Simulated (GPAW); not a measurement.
# Monolayer T-HfS2, strain -2 %: surface electronic structure

How far below the vacuum do the levels of monolayer T-HfS2, strain -2 % lie, and where along the normal do they sit? Spin–orbit coupling is left out of the bands unless a step names it.

Calculated with GPAW 26.7.0; DFT, PBEsol, PAW datasets of GPAW, plane waves, scalar-relativistic.

### Step 1. Starting point

The cell holds 3 atoms: 2 S and 1 Hf. Cell: a = 3.567 Å, b = 3.567 Å, c = 17.859 Å, α = 90.0°, β = 90.0°, γ = 120.0°. It derives from HfS2. How the cell was made: sheets cut from a layered crystal; 1 sheet; biaxial strain (%): -2. Regions: L1, 1 atom (1 S); L2, 1 atom (1 Hf); L3, 1 atom (1 S). Vacuum lies along c.

Coordinates:

```xyz
3
Lattice="3.5669 0.0000 0.0000 -1.7834 3.0890 0.0000 0.0000 0.0000 17.8588" Properties=species:S:1:pos:R:3
S     0.0000    2.0593   10.3588
Hf    0.0000    0.0000    8.9294
S     1.7834    1.0297    7.5000
```

### Step 2. Relaxation

Levels and vacuum steps follow bond lengths, so the atoms are relaxed first.

run.py

```python
import json
import numpy as np
from ase import Atoms
from ase.parallel import paropen
from gpaw import GPAW, PW, FermiDirac, Mixer, MixerDif, setup_paths
from ase.constraints import FixAtoms
from ase.optimize import BFGS

setup_paths.insert(0, '.')
atoms = Atoms(['S', 'Hf', 'S'],
              cell=[[3.566871, 0.0, 0.0], [-1.783435, 3.089001, 0.0], [0.0, 0.0, 17.858806]],
              scaled_positions=[[0.333333, 0.666667, 0.580039], [0.0, 0.0, 0.5], [0.666667, 0.333333, 0.419961]],
              pbc=(True, True, True))
params = dict(mode=PW(420),
              xc='PBEsol',
              kpts={'size': (6, 6, 1), 'gamma': True},
              occupations=FermiDirac(0.02),
              nbands=-8,
              maxiter=200,
              txt='gs.txt',
              mixer=Mixer(0.05, 8, 80))
atoms.calc = calc = GPAW(**params)
opt = BFGS(atoms, trajectory='relax.traj', logfile='relax.log')
done = opt.run(fmax=0.03, steps=45)
atoms.get_potential_energy()
ef = calc.get_fermi_level()
nk, ns = len(calc.get_ibz_k_points()), calc.get_number_of_spins()
out = dict(free=atoms.get_potential_energy(force_consistent=True), ef=ef, nel=calc.get_number_of_electrons(), cell=atoms.cell[:], frac=atoms.get_scaled_positions(wrap=False),
           eig=[[calc.get_eigenvalues(k, s) for k in range(nk)] for s in range(ns)], forces=atoms.get_forces(apply_constraint=False), done=bool(done))
out['v'] = calc.get_electrostatic_potential().mean(axis=(0, 1))
with paropen('out.json', 'w') as f:
    json.dump(out, f, default=lambda a: a.tolist())
```

Launch:

```
$ gpaw-setup -f PBEsol S > setup.log
$ gpaw-setup -f PBEsol Hf > setup.log
$ OMP_NUM_THREADS=1 mpirun -n 2 gpaw python run.py > run.log
```

Numbers of over 12 decimals in the logs are rounded to 6 here.

The log of the run:

```text
__  _  _
 | _ |_)|_||  |
 |__||  | ||/\| - 26.7.0

units:  Angstrom and eV
cores:  2
OpenMP: True

Versions:

Paths:
        _gpaw.cpython-312-x86_64-linux-gnu.so

Git-hashes:

OMP_NUM_THREADS: 1

Environment variables:
  GPAW_CPUPY:          False
  GPAW_DEBUG:          False
  GPAW_MPI_BACKEND:    cgpaw
  GPAW_MPI_OPTIONS:    None
  GPAW_NO_C_EXTENSION: False
  GPAW_NO_GPU_MPI:     False
  GPAW_TRACE:          False
  GPAW_USE_GPUS:       False

Input parameters:
  mode=PW(ecut=420.0),
  kpts=MonkhorstPack(size=(6, 6, 1), gamma=True),
  maxiter=200,
  mixer=Pulay(name='pulay', nmaxold=8, beta=0.05, weight=80, sigma=0.015, g_ss=None),
  nbands=-8,
  occupations=Occupations(name='fermi-dirac', width=0.02, fixmagmom=False),
  xc=XC(name='PBEsol')

Diagonalizing LCAO Hamiltonian
Converting LCAO to pw mode

         S

       Hf
            S

Atoms  # Å, Bohr magnetons
|   | symbol |         x |        y |         z |    initial magnetic moments |
|---|--------|-----------|----------|-----------|-----------------------------|
| 0 |      S | -0.000001 | 2.059335 | 10.358804 | ( 0.0000,  0.0000,  0.0000) |
| 1 |     Hf |  0.000000 | 0.000000 |  8.929403 | ( 0.0000,  0.0000,  0.0000) |
| 2 |      S |  1.783437 | 1.029666 |  7.500002 | ( 0.0000,  0.0000,  0.0000) |

Unit cell  # Å
| periodic |         x |        y |         z |   lengths |     angles |
|----------|-----------|----------|-----------|-----------|------------|
|      yes |  3.566871 | 0.000000 |  0.000000 |  3.566871 |  90.000000 |
|      yes | -1.783435 | 3.089001 |  0.000000 |  3.566871 |  90.000000 |
|      yes |  0.000000 | 0.000000 | 17.858806 | 17.858806 | 119.999992 |

Number of symmetries: 2
Symmetry operations  # r_c * U_cc + t_c -> r_c
|   | kind |            matrix            |
|---|------|------------------------------|
| 0 |  E   |  1, 0, 0,  0, 1, 0,  0, 0, 1 |
| 1 |  i   | -1, 0, 0,  0,-1, 0,  0, 0,-1 |

BZ-sampling:
  Number of BZ points: 36
  Number of IBZ points: 20

  Monkhorst-Pack size: [6, 6, 1]
  Monkhorst-Pack shift: [0.083333, 0.083333, 0.0]

K-points  # in reciprocal-cell coordinates
|     |                                coordinates |     weight |
|-----|--------------------------------------------|------------|
|   0 | (  0.00000000,   0.00000000,   0.00000000) | 0.02777778 |
|   1 | (  0.00000000,   0.16666667,   0.00000000) | 0.05555556 |
|   2 | (  0.00000000,   0.33333333,   0.00000000) | 0.05555556 |
|   3 | (  0.00000000,   0.50000000,   0.00000000) | 0.02777778 |
|   4 | (  0.16666667,  -0.33333333,   0.00000000) | 0.05555556 |
|   5 | (  0.16666667,  -0.16666667,   0.00000000) | 0.05555556 |
|   6 | (  0.16666667,   0.00000000,   0.00000000) | 0.05555556 |
|   7 | (  0.16666667,   0.16666667,   0.00000000) | 0.05555556 |
|   8 | (  0.16666667,   0.33333333,   0.00000000) | 0.05555556 |
|   9 | (  0.16666667,   0.50000000,   0.00000000) | 0.05555556 |
| ... |                                            |            |
|  19 | (  0.50000000,   0.50000000,   0.00000000) | 0.02777778 |

Plane wave coefficients: 3900
Cutoff: 420.0 eV

Spin-components: 1 (collinear spins)
Bands:           20
Projectors:      16
Spin-degeneracy: 2
Datatype:        complex128

  Storage: CPU
  Wave functions: 24_224_000 bytes (12_112_000 per core)
  Projectors: 27_857_600 bytes (13_928_800 per core)

Parallelization:
  kpt:    2
  domain: 1
  band:   1

Density:
  Valence electrons: 24.0
  Components: 1
  Grid points: [18 18 90]
  Charge: 0.0  # |e|

Potential:
  Grid points: [18 18 90]

species:
  S:
    name:    Sulfur
    Z:       16.0
    valence: 6
    core:    10
    charge:  0.0  # [|e|]
    compensation charges:
      type: gauss
      rc: 0.24  # [Å]
      lmax: 2
    cutoffs:
      filter: 1.77  # [Å]
      core: 1.66  # [Å]
    projectors
    | kind |    occ | energy [eV] | rcut [Å] |
    |------|--------|-------------|----------|
    |   3s |  2.000 |     -17.192 |    0.974 |
    |   3p |  4.000 |      -6.978 |    0.979 |
    |    s |        |      10.020 |    0.974 |
    |    p |        |      20.234 |    0.979 |
    |    d |        |       0.000 |    0.900 |

    Using partial waves for S as LCAO basis

  Hf:
    name:    Hafnium
    Z:       72.0
    valence: 12
    core:    60
    charge:  0.0  # [|e|]
    compensation charges:
      type: gauss
      rc: 0.41  # [Å]
      lmax: 2
    cutoffs:
      filter: 2.36  # [Å]
      core: 4.02  # [Å]
    projectors
    | kind |    occ | energy [eV] | rcut [Å] |
    |------|--------|-------------|----------|
    |   5s |  2.000 |     -66.855 |    1.397 |
    |   6s |  2.000 |      -5.120 |    1.397 |
    |   5p |  6.000 |     -35.615 |    1.307 |
    |   6p |  0.000 |      -1.375 |    1.307 |
    |   5d |  2.000 |      -2.724 |    1.334 |
    |    d |        |      24.487 |    1.334 |

    Using partial waves for Hf as LCAO basis

Reference energy: -431442.773977  # eV

eigensolver:
  PPCG
  Converge bands: occupied
  niter=2

density mixing:
  Pulay-Mixer
  Linear mixing parameters: 0.05
  Old densities: 8
  Fourier metric: weight=80, sigma=0.015

occupation numbers:
  Fermi-Dirac:
    width: 0.0200  # eV

poisson solver:
  ecut: 3360.0  # eV

xc functional:
  name: PBEsol with 2 nearest neighbor stencil

Initialization done in: 2.793 s

convergence criteria:
- Maximum [total energy] change in last 3 cyles: 0.0005 eV / valence electron
- Maximum integral of absolute [dens]ity change: 0.0001 electrons / valence electron
- Maximum integral of absolute [eigenst]ate change: 4e-08 eV^2 / valence electron
maximum number of iterations: 200

SCF iterations
|iter     |     time |      energy | eigst |  dens |
|---------|----------|-------------|-------|-------|
|iter:   1|          |  -22.205123 | +0.01 |       |
|iter:   2|          |  -22.064577 | -1.52 | -1.04 |
|iter:   3|          |  -21.515995 | -1.34 | -1.09 |
|iter:   4|          |  -21.484273 | -2.22 | -1.41 |
|iter:   5|          |  -21.473325 | -2.18 | -1.51 |
|iter:   6|          |  -21.499811 | -2.41 | -1.74 |
|iter:   7|          |  -21.475774 | -2.69 | -1.88 |
|iter:   8|          |  -21.475629 | -3.91 | -2.72 |
|iter:   9|          |  -21.475321c| -4.20 | -2.81 |
|iter:  10|          |  -21.475334c| -5.01 | -3.43 |
|iter:  11|          |  -21.475329c| -5.69 | -3.57 |
|iter:  12|          |  -21.475329c| -6.17 | -4.04c|
|iter:  13|          |  -21.475329c| -6.69 | -4.42c|
|iter:  14|          |  -21.475329c| -7.11 | -4.60c|
|iter:  15|          |  -21.475329c| -7.59c| -5.30c|

Converged in 15 steps
SCF loop duration: 17.356 s (1.157 s/step)
[...]
|iter:   8|          |  -21.479948c| -6.27 | -3.78 |
|iter:   9|          |  -21.479948c| -7.36 | -4.47c|
|iter:  10|          |  -21.479948c| -7.95c| -4.63c|

Converged in 10 steps
SCF loop duration: 11.552 s (1.155 s/step)
Energy contributions relative to reference atoms: (reference = -431442.773977)

Energy contributions:
  Kinetic:          25.874576
  Coulomb:         -27.445764
  Zero:             -0.343312
  External:          0.000000
  Xc:              -19.565447
  Entropy:          -0.000000
  Spinorbit:         0.000000
  ----------------------------
  Free energy:     -21.479948
  Extrapolated:    -21.479948

dipole moment: (-6.482475, -11.227973, 0.000004)  # |e|*Ang

Fermi level: -1.910
Eigenvalues  # (at kpt = [0.000, 0.000, 0.000])
| band index |      eig [eV] | occ [0-2] |
|------------|---------------|-----------|
[...]
|        ... |               |           |
[...]
Gap: 1.067 eV
Transition (v -> c):
  (s=0, k=0, n=11, [0.00, 0.00, 0.00]) -> (s=0, k=19, n=12, [0.50, 0.50, 0.00])
Direct/indirect transitions are different
Direct gap: 1.945 eV
Transition at: (s=0, k=0, n=11, [0.00, 0.00, 0.00])

Forces  # eV/Ang
|        x |        y |        z |
|----------|----------|----------|
|  0.00001 |  0.00002 |  0.33462 |  # S    0
|  0.00000 |  0.00000 |  0.00000 |  # Hf   1
| -0.00001 | -0.00002 | -0.33462 |  # S    2

Force computation time: 0.091  # s

         S

       Hf
            S

Atoms  # Å, Bohr magnetons
|   | symbol |         x |         y |         z |    initial magnetic moments |
|---|--------|-----------|-----------|-----------|-----------------------------|
| 0 |      S | -0.000000 |  2.059337 | 10.387854 | ( 0.0000,  0.0000,  0.0000) |
| 1 |     Hf |  0.000000 | -0.000000 |  8.929403 | ( 0.0000,  0.0000,  0.0000) |
| 2 |      S |  1.783436 |  1.029664 |  7.470952 | ( 0.0000,  0.0000,  0.0000) |

Unit cell  # Å
| periodic |         x |        y |         z |   lengths |     angles |
|----------|-----------|----------|-----------|-----------|------------|
|      yes |  3.566871 | 0.000000 |  0.000000 |  3.566871 |  90.000000 |
|      yes | -1.783435 | 3.089001 |  0.000000 |  3.566871 |  90.000000 |
|      yes |  0.000000 | 0.000000 | 17.858806 | 17.858806 | 119.999992 |

Initialization done in: 0.283 s

convergence criteria:
- Maximum [total energy] change in last 3 cyles: 0.0005 eV / valence electron
- Maximum integral of absolute [dens]ity change: 0.0001 electrons / valence electron
- Maximum integral of absolute [eigenst]ate change: 4e-08 eV^2 / valence electron
maximum number of iterations: 200

SCF iterations
|iter     |     time |      energy | eigst |  dens |
|---------|----------|-------------|-------|-------|
|iter:   1|          |  -21.525888 | -2.19 |       |
|iter:   2|          |  -21.517192 | -4.10 | -2.03 |
|iter:   3|          |  -21.496205 | -2.83 | -2.12 |
|iter:   4|          |  -21.493708 | -4.07 | -2.48 |
|iter:   5|          |  -21.489648c| -3.50 | -2.71 |
|iter:   6|          |  -21.489464c| -3.59 | -2.70 |
|iter:   7|          |  -21.488891c| -4.38 | -2.75 |
|iter:   8|          |  -21.488853c| -5.02 | -3.20 |
|iter:   9|          |  -21.488854c| -5.97 | -3.85 |
|iter:  10|          |  -21.488854c| -7.27 | -3.96 |
|iter:  11|          |  -21.488853c| -6.85 | -4.09c|
|iter:  12|          |  -21.488853c| -7.82c| -4.80c|

Converged in 12 steps
SCF loop duration: 13.847 s (1.154 s/step)
Energy contributions relative to reference atoms: (reference = -431442.773977)

Energy contributions:
  Kinetic:          23.171213
  Coulomb:         -25.211622
  Zero:             -0.341592
  External:          0.000000
  Xc:              -19.106852
  Entropy:          -0.000000
  Spinorbit:         0.000000
  ----------------------------
  Free energy:     -21.488853
  Extrapolated:    -21.488853

dipole moment: (-6.483706, -11.230105, -0.000033)  # |e|*Ang

Fermi level: -1.929
Eigenvalues  # (at kpt = [0.000, 0.000, 0.000])
| band index |      eig [eV] | occ [0-2] |
|------------|---------------|-----------|
[...]
|        ... |               |           |
[...]
Gap: 0.998 eV
Transition (v -> c):
  (s=0, k=0, n=11, [0.00, 0.00, 0.00]) -> (s=0, k=19, n=12, [0.50, 0.50, 0.00])
Direct/indirect transitions are different
Direct gap: 1.943 eV
Transition at: (s=0, k=0, n=11, [0.00, 0.00, 0.00])

Forces  # eV/Ang
|        x |        y |        z |
|----------|----------|----------|
|  0.00000 |  0.00001 |  0.04032 |  # S    0
|  0.00000 |  0.00000 |  0.00000 |  # Hf   1
| -0.00000 | -0.00001 | -0.04032 |  # S    2

Force computation time: 0.084  # s

         S

       Hf
            S

Atoms  # Å, Bohr magnetons
|   | symbol |         x |        y |         z |    initial magnetic moments |
|---|--------|-----------|----------|-----------|-----------------------------|
| 0 |      S | -0.000000 | 2.059337 | 10.391007 | ( 0.0000,  0.0000,  0.0000) |
| 1 |     Hf |  0.000000 | 0.000000 |  8.929403 | ( 0.0000,  0.0000,  0.0000) |
| 2 |      S |  1.783436 | 1.029664 |  7.467799 | ( 0.0000,  0.0000,  0.0000) |

Unit cell  # Å
| periodic |         x |        y |         z |   lengths |     angles |
|----------|-----------|----------|-----------|-----------|------------|
|      yes |  3.566871 | 0.000000 |  0.000000 |  3.566871 |  90.000000 |
|      yes | -1.783435 | 3.089001 |  0.000000 |  3.566871 |  90.000000 |
|      yes |  0.000000 | 0.000000 | 17.858806 | 17.858806 | 119.999992 |

Initialization done in: 0.295 s

convergence criteria:
- Maximum [total energy] change in last 3 cyles: 0.0005 eV / valence electron
- Maximum integral of absolute [dens]ity change: 0.0001 electrons / valence electron
- Maximum integral of absolute [eigenst]ate change: 4e-08 eV^2 / valence electron
maximum number of iterations: 200

SCF iterations
|iter     |     time |      energy | eigst |  dens |
|---------|----------|-------------|-------|-------|
|iter:   1|          |  -21.489726c| -3.91 |       |
|iter:   2|          |  -21.489556c| -5.80 | -2.89 |
|iter:   3|          |  -21.489150c| -4.53 | -2.98 |
|iter:   4|          |  -21.489102c| -5.77 | -3.34 |
|iter:   5|          |  -21.489024c| -5.22 | -3.56 |
|iter:   6|          |  -21.489013c| -5.49 | -3.57 |
|iter:   7|          |  -21.489009c| -6.66 | -3.77 |
|iter:   8|          |  -21.489008c| -6.85 | -4.04c|
|iter:   9|          |  -21.489008c| -7.46c| -4.68c|

Converged in 9 steps
SCF loop duration: 9.957 s (1.106 s/step)
Energy contributions relative to reference atoms: (reference = -431442.773977)

Energy contributions:
  Kinetic:          22.787374
  Coulomb:         -24.891266
  Zero:             -0.341594
  External:          0.000000
  Xc:              -19.043521
  Entropy:          -0.000000
  Spinorbit:         0.000000
  ----------------------------
  Free energy:     -21.489008
  Extrapolated:    -21.489008

dipole moment: (-6.483893, -11.230430, 0.000029)  # |e|*Ang

Fermi level: -1.929
Eigenvalues  # (at kpt = [0.000, 0.000, 0.000])
| band index |      eig [eV] | occ [0-2] |
|------------|---------------|-----------|
[...]
|        ... |               |           |
[...]
|         12 |        -0.406 |     0.000 |
|         13 |        -0.406 |     0.000 |
|         14 |         0.252 |     0.000 |
|         15 |         2.967 |     0.000 |
|         16 |         3.326 |     0.000 |
|         17 |         3.326 |     0.000 |
|         18 |         3.543 |     0.000 |
|         19 |         3.840 |     0.000 |

Gap: 0.988 eV
Transition (v -> c):
  (s=0, k=0, n=11, [0.00, 0.00, 0.00]) -> (s=0, k=19, n=12, [0.50, 0.50, 0.00])
Direct/indirect transitions are different
Direct gap: 1.942 eV
Transition at: (s=0, k=0, n=11, [0.00, 0.00, 0.00])

Forces  # eV/Ang
|        x |        y |        z |
|----------|----------|----------|
|  0.00000 |  0.00001 |  0.00166 |  # S    0
|  0.00000 |  0.00000 |  0.00000 |  # Hf   1
| -0.00000 | -0.00001 | -0.00166 |  # S    2

Force computation time: 0.086  # s
```

Run time: 59 s. Hardware: 2 MPI ranks of Intel Xeon at 2.80GHz (Skylake/Cascade Lake), shared host; 1.9 min of CPU time.

Step by step:

| step | energy less that of the first step (eV) | largest force (eV/Å) |
| --- | --- | --- |
| 1 | 0.0000 | 0.4223 |
| 2 | -0.0046 | 0.3346 |
| 3 | -0.0135 | 0.0403 |
| 4 | -0.0137 | 0.0017 |

The atoms that moved most (Å):

| atom | dx | dy | dz | length |
| --- | --- | --- | --- | --- |
| S3 | 0.000 | 0.000 | -0.032 | 0.032 |
| S1 | 0.000 | 0.000 | 0.032 | 0.032 |

Final coordinates:

```xyz
3
Lattice="3.5669 0.0000 0.0000 -1.7834 3.0890 0.0000 0.0000 0.0000 17.8588" Properties=species:S:1:pos:R:3
S     0.0000    2.0593   10.3910
Hf    0.0000    0.0000    8.9294
S     1.7834    1.0297    7.4678
```

A gap read on the k-mesh alone can miss the band edges.

Numbers from this step:

```
free energy                                                         : -21.49 eV
Fermi energy                                                        : -1.929 eV
gap on the k-mesh                                                   : 0.9883 eV
ionisation potential, upper face                                    : 6.235 eV
upper vacuum level less the lowest empty level (Kohn–Sham affinity) : 5.247 eV
ionisation potential, lower face                                    : 6.235 eV
```

The relaxation ends 4.6 meV an atom lower, with a reported largest force of 0.0017 eV/Å.

(Part 1 of 3 ends here.)

[Logs are printed without paths, hosts, clocks, repeated set-up lines and the standing remarks that a program may print on its own settings, such as how far it seeks lower states.]

[Hosts, paths, dates, database ids (printed as entryN), source tags and the programs' standing remarks are cut or masked in the printed files.]

[Maps of the electrostatic potential energy from the unnamed code leave out the sawtooth potential of an applied field or a dipole correction, so their vacuum need not be flat; work functions include it.]
